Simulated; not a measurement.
# Ca_C (−2) in a 80-atom cell of CaZnC2O6 (R-3), part 2 of 2

One charge state (−2) of a antisite in CaZnC2O6 (R-3), run in a cell of 80 host atoms with 1 C taken out and 1 Ca put in.

Plane-wave PAW DFT, PBEsol; relaxation and single points of a defect supercell at fixed charge in a uniform background.

So far: The starting structure; Relaxing the atoms, PBEsol.

## 3. Single point on the relaxed structure

Level of this step: plane-wave PAW DFT, PBEsol; single point of a charged defect supercell on the structure relaxed with PBEsol.

Defect states can disperse in a cell of this size, so the energy is taken again at a 2×2×2 shifted mesh, on the relaxed structure. This run also reports how far each state near the gap is spread.

The sampling is now a 2×2×2 shifted mesh.

Contents of qm2.point/input.yaml:

```yaml
crystal:
  checkpoint: "../qm2.relax.run"
  host: checkpoint
total_charge: -2
basis:
  ecutwfc: 420
  xc_grid: 2
hamiltonian:
  xc: pbesol
kpoints:
  mp_grid: { grid: [2, 2, 2], shift: [0.5, 0.5, 0.5] }
scf:
  occupations: { method: fermi_dirac, width: 0.01 }
  max_iter: 60
output:
  forces: true
  eigenvalues: true
  charged_corrections:
    epsilon: [3.38, 3.38, 2.61]
    static_epsilon: [10.54, 10.54, 8.61]
    defect_position: [0.378862, 0.378862, 0.878862]
  eigenstates: { localisation: true }
  populations: true
checkpoint:
  read: "../qm2.relax.run"
  write: "../qm2.point.run"
  compress: false
  write_wavefunctions: false
  write_every: 100000
```

On the command line:

```bash
$ dft run input.yaml --threads 4 --pin off --max-ram 7536MiB --backend cpu --events-out ev --progress --plain --runs-dir out
```

Numbers of over 12 decimals in the logs are rounded to 6 here.

The log of the run:

```text
[...]
crystal.checkpoint: the structure is that of <dir>, a `relax` run, at its step 16: its result, under pbesol at a charge of -2 e; 80 atoms read, 0 with a starting moment; crystal.structure_sha256 for this input is
[...]
Crystal: 80 atoms, lattice volume = 851.613 Å³
Basis set: ecut = 420 eV, 16631 PW (Γ), exchange–correlation on 162×162×162 points (8 copies of the dense FFT grid, shifted against one another)
Bands: 348, of which v1, the nominal top of the filled ones, is band 268 counted from 1 (267 counted from 0)
Symmetry: 1 space group operations
[...]
k-points: 4 of 8 (time reversal used)
[...]
Stability of the state it starts from, as read at its close in the unpolarized treatment: not read negative (Ritz values of 1 − χ₀K, real part plus size of imaginary part, from 1.1 to 1.3, by its mixing steps under no symmetry)
[...]
iter 1 solved again at ethr=4.09e-7 eV; its pass at ethr=3.10e-3 eV (dr2=2.19e-3 eV) is discarded
[...]
SCF iter   7: F=-73026.489091 eV  HF=-73026.489091 eV  |F-HF|=2.83e-8  |Δ(HF+E_count)|=   1.08e-7  Δρ=2.38e-6  dr2=3.63e-8  ethr=1.87e-11  ⟨swp⟩=8.0  Hψ=5653  notcnv=0
SCF 1 converged in 7 iterations: F = -73026.489091 eV  dr2 = 3.63e-8
[...]
SCF converged after 7 iterations
Free energy (F): -73026.489091 eV
[...]
Internal energy: -73026.489091 eV  (E = F + TS)
E sigma→0 (E₀):  -73026.489091 eV
Fermi energy:    8.206353 eV
[...]
--- Forces (eV/Å), atoms counted from 1 ---
  atom   1  Ca    -0.00138424    -0.00504816    -0.00384041
  atom   2  Zn     0.00068080    -0.00904524     0.00580571
  [... 3 atoms left out ...]
  atom   6  O     -0.01718576     0.01422081     0.00289982
  [... 3 atoms left out ...]
  atom  10  O     -0.00676439    -0.00689467    -0.00699053
  [... 2 atoms left out ...]
  atom  13  Ca     0.00140043    -0.00011133    -0.03635948
  [... 7 atoms left out ...]
  atom  21  Ca    -0.00535924     0.00023435     0.00179497
  [... 13 atoms left out ...]
  atom  35  O      0.02133263     0.00692018     0.00217531
  [... 3 atoms left out ...]
  atom  39  O     -0.00288726     0.00944136    -0.00637840
  [... 1 atom left out ...]
  atom  41  Ca     0.00322493    -0.00421451     0.00160781
  [... 15 atoms left out ...]
  atom  57  O     -0.00512456    -0.02263750     0.00281850
  atom  58  O      0.00937877    -0.00301708    -0.00748706
  [... 12 atoms left out ...]
  atom  71  Ca     0.00262965     0.00608944     0.00131335
  [... 9 atoms left out ...]
  max |Σ_I F_I| component: 8.09e-5 eV/Å
[...]
F Makov-Payne    = n/a  (the rows are of the electrons' constant alone; dft place-levels tells what screens the charge)
[...]
--- Band table (eV) ---
[...]
[... further k-points left out ...]
--- Löwdin populations: 80 sites ---
  site symbol       q [e]
     0     Ca      8.3040
     1     Zn     10.5466
  [... 3 atoms left out ...]
     5      O      7.2901
  [... 3 atoms left out ...]
     9      O      6.6612
  [... 2 atoms left out ...]
    12     Ca      8.3254
  [... 7 atoms left out ...]
    20     Ca      8.3081
  [... 13 atoms left out ...]
    34      O      7.2901
  [... 3 atoms left out ...]
    38      O      6.6613
  [... 1 atom left out ...]
    40     Ca      8.3081
  [... 15 atoms left out ...]
    56      O      7.2901
    57      O      6.6612
  [... 12 atoms left out ...]
    70     Ca      8.3081
  [... 9 atoms left out ...]
  spilling = 0.011371 (of n_electrons = 536.000000)
```

It took 2.2 min on 4 threads of Arm Neoverse V1, shared host; peak memory 5.1 GiB; 8.3 min of CPU time.

Under PBEsol at a 2×2×2 shifted mesh the largest force component on this structure is 0.04 eV/Å.

From eigenstates.tsv, first k-point; energies on the run's zero. The participation number counts the atoms that a state is spread over, of 80; bands count from 0.

```tsv
spin	band	energy (eV)	occupation	participation	largest share on	share
both	262	6.030	2.00	6.3	O6	0.24
both	263	6.032	2.00	10.5	O35	0.19
both	264	6.034	2.00	10.5	O57	0.18
both	265	6.256	2.00	6.9	O35	0.21
both	266	6.496	2.00	6.0	O35	0.30
both	267	6.497	2.00	6.0	O57	0.28
both	268	9.809	0.00	48.7	Zn62	0.05
both	269	10.065	0.00	53.0	Zn62	0.05
both	270	10.603	0.00	47.5	C63	0.04
both	271	10.707	0.00	16.1	C14	0.18
both	272	10.765	0.00	20.5	C3	0.12
```

Under PBEsol at the first k-point of a 2×2×2 shifted mesh, the highest filled state is spread over 6 of 80 atoms, and the lowest empty one, 3.31 eV above it, is spread over 49 of 80 atoms.

Valence electrons by atom (Löwdin), nearest atoms first, with the excess over far atoms of the same element, which can also hold differences between inequivalent host sites (the log counts sites from 0):

```tsv
atom	distance from the centre (Å)	electrons	excess
Ca13	0.95	8.325	0.020
O6	1.72	7.290	0.635
O35	1.72	7.290	0.635
O57	1.72	7.290	0.635
Ca21	2.68	8.308	0.003
Ca41	2.68	8.308	0.003
Ca71	2.69	8.308	0.003
O39	3.14	6.661	0.006
```

## 4. Summary of results

| Quantity | Value |
| --- | --- |
| charge | −2 |
| total moment | none, the run has no spin polarisation |
| energy gained in the first finished relaxation of this state as set up | 41.67 eV, from the randomly displaced start |
| largest displacement from the ideal sites | 0.95 Å |
| neighbours of Ca13 | O 2.14, O 2.14, O 2.14, O 2.43, O 2.43, O 2.43 Å |
| move of Ca13 off its site | 0.95 Å |
| highest filled state at the first k-point | spread over 6 of 80 atoms |
| lowest empty state at the first k-point | 3.31 eV above it, spread over 49 of 80 atoms |

In words: At charge −2 the cell relaxes by 41.67 eV from its start (a figure that depends in part on that start) in its first finished relaxation; after the last one (PBEsol) atoms stand up to 0.95 Å from the ideal sites; at the first k-point the highest filled state is spread over 6 of 80 atoms and the lowest empty one lies 3.31 eV above it. The energy fell by 41.672 eV from the randomly displaced start; against the sites as typed, Ca13 ends farthest off, by 0.95 Å, once the mean shift is taken out. Ca13 ends 0.95 Å from where it was put, so the defect's name tells the start alone. Keep in mind: PBEsol makes the gap too small and tends to spread out bound carriers.

[Logs are printed without paths, hosts, clocks, repeated set-up lines and the standing remarks that a program may print on its own settings, such as how far it seeks lower states.]

[Hosts, paths, dates, database ids (printed as entryN), source tags and the programs' standing remarks are cut or masked in the printed files.]

[A defect's name tells the site on which it was built; relaxed atoms can leave that site.]

[For some hosts the program warned that the k-mesh of the response run may be too coarse for force constants and the static dielectric constant; such warnings are not shown here.]
